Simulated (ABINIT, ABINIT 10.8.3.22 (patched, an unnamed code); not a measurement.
# LiBr (Fm-3m): G0W0 on several meshes in ABINIT

Aim: the GW shift of LiBr (Fm-3m) against the k mesh.

Program: ABINIT 10.8.3.22 (patched build). Level of theory: PBE and many-body steps on it, plane waves. Results are calculated unless marked as measured.

## 1. The structure

The structure is cubic, space group Fm-3m (No. 225). Conventional cell: a = 5.501 Å, b = 5.501 Å, c = 5.501 Å, α = 90.00°, β = 90.00°, γ = 90.00°. Nearest to Li lie 6 Br at 2.75 Å. Br has 6 Li at 2.75 Å nearest. Farther neighbours and most contacts between anions are not listed.

The cell and positions come from the Crystallography Open Database and are kept as given unless a step says otherwise.

## 2. Empty states on the mesh, 4×4×4 mesh, 141 bands

This step: ABINIT 10.8.3.22 (patched build); DFT, PBE, plane waves, norm-conserving pseudopotentials.

The sums over transitions need many empty states on a uniform mesh; this step solves for them.

Contents of run.abi:

```
acell 3*1.0 Angstrom
rprim 
  0.000000000000 2.750650000000 2.750650000000
  2.750650000000 0.000000000000 2.750650000000
  2.750650000000 2.750650000000 0.000000000000
ntypat 2
znucl 3 35
natom 2
typat 1 2
xred 
  0.000000000000 0.000000000000 0.000000000000
  0.500000000000 0.500000000000 0.500000000000
pp_dirpath "pseudos"
pseudos "Li.upf, Br.upf"
ecut 33
ngkpt 4 4 4
nshiftk 1
shiftk 0 0 0
kptopt 1
chksymbreak 0
iscf -2
irdden 1
istwfk *1
nband 141
nbdbuf 12
tolwfr 1e-09
nstep 60
prtvol 0
indata_prefix "in"
outdata_prefix "out"
tmpdata_prefix "tmp"
```

Launch:

```
$ abinit run.abi > log
```

Numbers of over 12 decimals in the logs are rounded to 6 here.

Output:

```text
.Version 10.8.3.22 of ABINIT. v10.8.2 released Aug 2026.

 Symmetries : space group Fm -3 m (#225); Bravais cF (face-center cubic)
[... echo of the input left out ...]
== DATASET  1 ==================================================================
-   mpi_nproc: 1, omp_nthreads: -1 (-1 if OMP is not activated)

--- !DatasetInfo
iteration_state: {dtset: 1, }
dimensions: {natom: 2, nkpt: 8, mband: 141, nsppol: 1, nspinor: 1, nspden: 1, mpw: 2637, }
cutoff_energies: {ecut:  33.0, pawecutdg:  -1.0, }
[...]
4.02795    4.15961    4.15961    4.15961    4.17309    4.17309    4.17309    4.17713
   4.17713    4.17713    4.18165    4.18165    4.18749    4.18749    4.19588    4.19588
   4.19588    4.32780    4.32780    4.40551    4.40551
 prteigrs : prtvol=0 or 1, do not print more k-points.

== END DATASET(S) ==============================================================
================================================================================

 -outvars: echo values of variables after computation  --------
            nband         141
             nkpt           8
          spgroup         225
 [... the other variables as echoed above ...]

 Calculation completed.
```

Run time: 2.2 min. Hardware: 1 MPI rank of Arm Neoverse V1, shared host; peak memory 0.1 GiB.

This step gave:

```yaml
gap: 4.938 eV
k_of_the_valence_top: 0, 0, 0
k_of_the_conduction_bottom: 0, 0, 0
least_direct_gap: 4.938 eV
k_points_computed: 8
lowest_point_of_the_top_converged_band_above_the_valence_top: 112.4290 eV
```

On this mesh the gap is 4.938 eV.

The density comes from a self-consistent run that is not shown.

## 3. Screening, 4×4×4 mesh, 55 bands, screening to 141.5 eV

The RPA dielectric matrix is built and inverted for each q.

This step: RPA screening on PBE, plane waves, norm-conserving pseudopotentials.

Changes to run.abi since step 2:

```diff
@@ -20,10 +20,11 @@
 chksymbreak 0
-iscf -2
-irdden 1
 istwfk *1
-nband 141
-nbdbuf 12
-tolwfr 1e-09
-nstep 60
-prtvol 0
+occopt 1
+irdwfk 1
+optdriver 3
+nband 55
+ecuteps 5.2
+inclvkb 2
+awtr 1
+symchi 1
 indata_prefix "in"
```

Launch:

```
$ abinit run.abi > log
```

Output:

```text
.Version 10.8.3.22 of ABINIT. v10.8.2 released Aug 2026.

 Symmetries : space group Fm -3 m (#225); Bravais cF (face-center cubic)
[... echo of the input left out ...]
== DATASET  1 ==================================================================
-   mpi_nproc: 1, omp_nthreads: -1 (-1 if OMP is not activated)

--- !DatasetInfo
iteration_state: {dtset: 1, }
dimensions: {natom: 2, nkpt: 8, mband: 55, nsppol: 1, nspinor: 1, nspden: 1, mpw: 2637, }
cutoff_energies: {ecut:  33.0, pawecutdg:  -1.0, }
electrons: {nelect:   1.00000000E+01, charge:   0.00000000E+00, occopt:   1.00000000E+00, tsmear:   1.00000000E-02, }

 SCREENING: Calculation of the susceptibility and dielectric matrices

 Based on a program developped by R.W. Godby, V. Olevano, G. Onida, and L. Reining.
 Incorporated in ABINIT by V. Olevano, G.-M. Rignanese, and M. Torrent.
.Using double precision arithmetic ; gwpc =  8

[... cell and pseudopotentials left out ...]
--------------------------------------------------------------------------------

 ==== K-mesh for the wavefunctions ====
 Number of points in the irreducible wedge :     8
[... list of points left out ...]
 Together with 48 symmetry operations and time-reversal symmetry
 yields    64 points in the full Brillouin Zone.

 ==== Q-mesh for the screening function ====
 Number of points in the irreducible wedge :     8
[... list of points left out ...]
 Together with 48 symmetry operations and time-reversal symmetry
 yields    64 points in the full Brillouin Zone.

 setmesh: FFT mesh size selected  =    27x   27x   27
          total number of points  =        19683

 vcoul_init : cutoff-mode = AUXILIARY_FUNCTION
 q-points for optical limit:   1
     1)      0.000010    0.000020    0.000030

- screening: taking advantage of time-reversal symmetry
- Maximum band index for partially occupied states nbvw = 5
- Remaining bands to be divided among processors   nbcw = 50
- Number of bands treated by each node ~50

 Number of electrons calculated from density =   10.0000; Expected =   10.0000
 average of density, n =  0.035601
 r_s =    1.8857
 omega_plasma =   18.2008 [eV]

 calculating chi0 at frequencies [eV] :
  1    0.000000E+00    0.000000E+00
  2    0.000000E+00    1.820075E+01

--------------------------------------------------------------------------------
  q-point number  1        q = ( 0.000000, 0.000000, 0.000000) [r.l.u.]
--------------------------------------------------------------------------------
[... chi0 elements left out ...]
 For q-point:  0.000010 0.000020 0.000030
  dielectric constant =   3.3201
  dielectric constant without local fields =   3.9314

  Average fulfillment of the sum rule on Im[epsilon] for q-point    1 :     74.72  [%]
[... wings left out ...]
  q-point number  2        q = ( 0.250000, 0.000000, 0.000000) [r.l.u.]
--------------------------------------------------------------------------------
[... chi0 elements left out ...]
  Average fulfillment of the sum rule on Im[epsilon] for q-point    2 :     87.58  [%]

 [... 6 further q-points ...]
```

Wall time 23 s (1 MPI rank); peak memory 0.22 GiB.

This step gave:

| Property | Result |
| --- | --- |
| ε∞ with local fields, on this mesh, along the program's q direction | 3.320 |
| the same without local fields | 3.931 |
| plasma frequency | 18.20 eV |
| plane waves in the screening matrix | 169 |

Local fields lower ε∞ by 16 %. On a Γ-centred mesh this coarse the value itself is usually too large, while a short band sum pulls it down.

## 4. 4×4×4

The self-energy is evaluated for the states that the input lists, and the levels follow from it, in one-shot runs by the linearised quasiparticle equation.

This step: G0W0 on PBE, plane waves, norm-conserving pseudopotentials.

Changes to run.abi since step 3:

```diff
@@ -23,8 +23,15 @@
 irdwfk 1
-optdriver 3
+optdriver 4
 nband 55
+gwcalctyp 0
+ecutsigx 33
+symsigma 1
+nkptgw 1
+kptgw 
+  0.0000000000 0.0000000000 0.0000000000
+bdgw 
+  3 9
 ecuteps 5.2
-inclvkb 2
-awtr 1
-symchi 1
+irdscr 1
+ppmodel 1
 indata_prefix "in"
```

Launch:

```
$ abinit run.abi > log
```

Output:

```text
.Version 10.8.3.22 of ABINIT. v10.8.2 released Aug 2026.

 Symmetries : space group Fm -3 m (#225); Bravais cF (face-center cubic)
[... echo of the input left out ...]
== DATASET  1 ==================================================================
-   mpi_nproc: 1, omp_nthreads: -1 (-1 if OMP is not activated)

--- !DatasetInfo
iteration_state: {dtset: 1, }
dimensions: {natom: 2, nkpt: 8, mband: 55, nsppol: 1, nspinor: 1, nspden: 1, mpw: 2637, }
cutoff_energies: {ecut:  33.0, pawecutdg:  -1.0, }
electrons: {nelect:   1.00000000E+01, charge:   0.00000000E+00, occopt:   1.00000000E+00, tsmear:   1.00000000E-02, }

 SIGMA: Calculation of the GW corrections

 Based on a program developped by R.W. Godby, V. Olevano, G. Onida, and L. Reining.
 Incorporated in ABINIT by V. Olevano, G.-M. Rignanese, and M. Torrent.
.Using double precision arithmetic ; gwpc =  8

[... cell and pseudopotentials left out ...]
--------------------------------------------------------------------------------

 ==== K-mesh for the wavefunctions ====
 Number of points in the irreducible wedge :     8
[... list of points left out ...]
 Together with 48 symmetry operations and time-reversal symmetry
 yields    64 points in the full Brillouin Zone.

 ==== Q-mesh for screening function ====
 Number of points in the irreducible wedge :     8
[... list of points left out ...]
 Together with 48 symmetry operations and time-reversal symmetry
 yields    64 points in the full Brillouin Zone.

 vcoul_init : cutoff-mode = AUXILIARY_FUNCTION
 q-points for optical limit:   1
     1)      0.000010    0.000020    0.000030
 setmesh: FFT mesh size selected  =    40x   40x   40
          total number of points  =        64000

 Number of electrons calculated from density =   10.0000; Expected =   10.0000
 average of density, n =  0.035601
 r_s =    1.8857
 omega_plasma =   18.2008 [eV]

 === KS Band Gaps ===
  >>>> For spin  1
   Minimum direct gap =   4.9381 [eV], located at k-point      :   0.0000  0.0000  0.0000
   Fundamental gap    =   4.9381 [eV], Top of valence bands at :   0.0000  0.0000  0.0000
                                       Bottom of conduction at :   0.0000  0.0000  0.0000
 SIGMA fundamental parameters:
 PLASMON POLE MODEL  1
 number of plane-waves for SigmaX                 2637
 number of plane-waves for SigmaC and W            169
 number of plane-waves for wavefunctions          2637
 number of bands                                    55
 number of independent spin polarizations            1
 number of spinorial components                      1
 number of k-points in IBZ                           8
 number of q-points in IBZ                           8
 number of symmetry operations                      48
 number of k-points in BZ                           64
 number of q-points in BZ                           64
 number of frequencies for dSigma/dE                 9
 frequency step for dSigma/dE [eV]                0.25
 number of omega for Sigma on real axis              0
 max omega for Sigma on real axis  [eV]           0.00
 zcut for avoiding poles [eV]                     0.10

 EPSILON^-1 parameters (SCR file):
 dimension of the eps^-1 matrix on file            169
 dimension of the eps^-1 matrix used               169
 number of plane-waves for wavefunctions          2637
 number of bands                                    55
 number of q-points in IBZ                           8
 number of frequencies                               2
 number of real frequencies                          1
 number of imag frequencies                          1

 matrix elements of self-energy operator (all in [eV])

 Perturbative Calculation

--- !SelfEnergy_ee
iteration_state: {dtset: 1, }
kpoint     : [   0.000,    0.000,    0.000, ]
spin       : 1
KS_gap     :    4.938
QP_gap     :    6.946
Delta_QP_KS:    2.008
data: !SigmaeeData |
     Band     E0 <VxcDFT>   SigX SigC(E0)      Z dSigC/dE  Sig(E)    E-E0       E
        3   0.621 -13.199 -16.749   2.044   0.808  -0.237 -14.416  -1.217  -0.596
        4   0.621 -13.199 -16.749   2.044   0.808  -0.237 -14.416  -1.217  -0.596
        5   0.621 -13.199 -16.749   2.044   0.808  -0.237 -14.416  -1.217  -0.596
        6   5.559  -8.498  -4.276  -3.281   0.841  -0.189  -7.707   0.791   6.350
        7  11.140  -8.410  -3.721  -3.527   0.835  -0.198  -7.440   0.971  12.111
        8  11.140  -8.410  -3.721  -3.527   0.835  -0.198  -7.440   0.971  12.111
        9  11.140  -8.410  -3.721  -3.527   0.835  -0.198  -7.440   0.971  12.111

== END DATASET(S) ==============================================================
================================================================================

 -outvars: echo values of variables after computation  --------
           etotal      0.0000000000E+00
            nband          55
             nkpt           8
          spgroup         225
 [... the other variables as echoed above ...]

 Calculation completed.
```

Wall time 7.4 s (1 MPI rank); peak memory 0.23 GiB.

Numbers from this step:

```
G0W0 gap on the points computed              : 6.946 eV
starting gap on the mesh                     : 4.938 eV
k of the valence top                         : 0, 0, 0
k of the conduction bottom                   : 0, 0, 0
Z at the valence top                         : 0.808
Z at the conduction bottom                   : 0.841
least direct G0W0 gap on the computed points : 6.946 eV
```

The gap on the mesh goes from 4.94 eV to 6.95 eV, a correction of +2.01 eV.

## 5. Empty states on the mesh, 6×6×6 mesh, 59 bands

This step: DFT, PBE, plane waves, norm-conserving pseudopotentials.

Changes to run.abi since step 4:

```diff
@@ -15,3 +15,3 @@
 ecut 33
-ngkpt 4 4 4
+ngkpt 6 6 6
 nshiftk 1
@@ -20,18 +20,10 @@
 chksymbreak 0
+iscf -2
+irdden 1
 istwfk *1
-occopt 1
-irdwfk 1
-optdriver 4
-nband 55
-gwcalctyp 0
-ecutsigx 33
-symsigma 1
-nkptgw 1
-kptgw 
-  0.0000000000 0.0000000000 0.0000000000
-bdgw 
-  3 9
-ecuteps 5.2
-irdscr 1
-ppmodel 1
+nband 59
+nbdbuf 4
+tolwfr 1e-09
+nstep 60
+prtvol 0
 indata_prefix "in"
```

Launch:

```
$ abinit run.abi > log
```

Output:

```text
.Version 10.8.3.22 of ABINIT. v10.8.2 released Aug 2026.

 Symmetries : space group Fm -3 m (#225); Bravais cF (face-center cubic)
[... echo of the input left out ...]
== DATASET  1 ==================================================================
-   mpi_nproc: 1, omp_nthreads: -1 (-1 if OMP is not activated)

--- !DatasetInfo
iteration_state: {dtset: 1, }
dimensions: {natom: 2, nkpt: 16, mband: 59, nsppol: 1, nspinor: 1, nspden: 1, mpw: 2637, }
cutoff_energies: {ecut:  33.0, pawecutdg:  -1.0, }
[...]
1.81228    1.81228    1.81228    1.84422    1.84422    1.84422    1.92619    1.92619
   1.92619    1.97432    1.97432    1.99186    1.99186    1.99186    2.02391    2.02391
   2.02391    2.04187    2.08342
 prteigrs : prtvol=0 or 1, do not print more k-points.

== END DATASET(S) ==============================================================
================================================================================

 -outvars: echo values of variables after computation  --------
            nband          59
             nkpt          16
          spgroup         225
 [... the other variables as echoed above ...]

 Calculation completed.
```

It took 63 s on 1 MPI rank; peak memory 0.09 GiB.

Numbers from this step:

```
gap                                                           : 4.938 eV
k of the valence top                                          : 0, 0, 0
k of the conduction bottom                                    : 0, 0, 0
least direct gap                                              : 4.938 eV
k points computed                                             : 16
lowest point of the top converged band, above the valence top : 54.4522 eV
```

On this mesh the gap is 4.938 eV.

(Part 1 of 2 ends here.)

[Paths, hosts, dates, memory and timing lines, banners, echoed tables and standing remarks are left out of the program output.]

[Logs are printed without paths, hosts, clocks, repeated set-up lines and the standing remarks that a program may print on its own settings, such as how far it seeks lower states.]

[Runs of the session that timed out or met a known fault of the program may be left out.]

[Hosts, paths, dates, database ids (printed as entryN), source tags and the programs' standing remarks are cut or masked in the printed files.]

[G0W0 gaps are taken among the corrected bands and points alone; a level outside them can change the order at an edge.]

[Where the unnamed code stands beside ABINIT at settings called matched, ABINIT's density can come from a denser mesh and the files from another edition; pairs whose starting gaps differed by over 0.03 eV were left out, so agreement reads better than it is.]
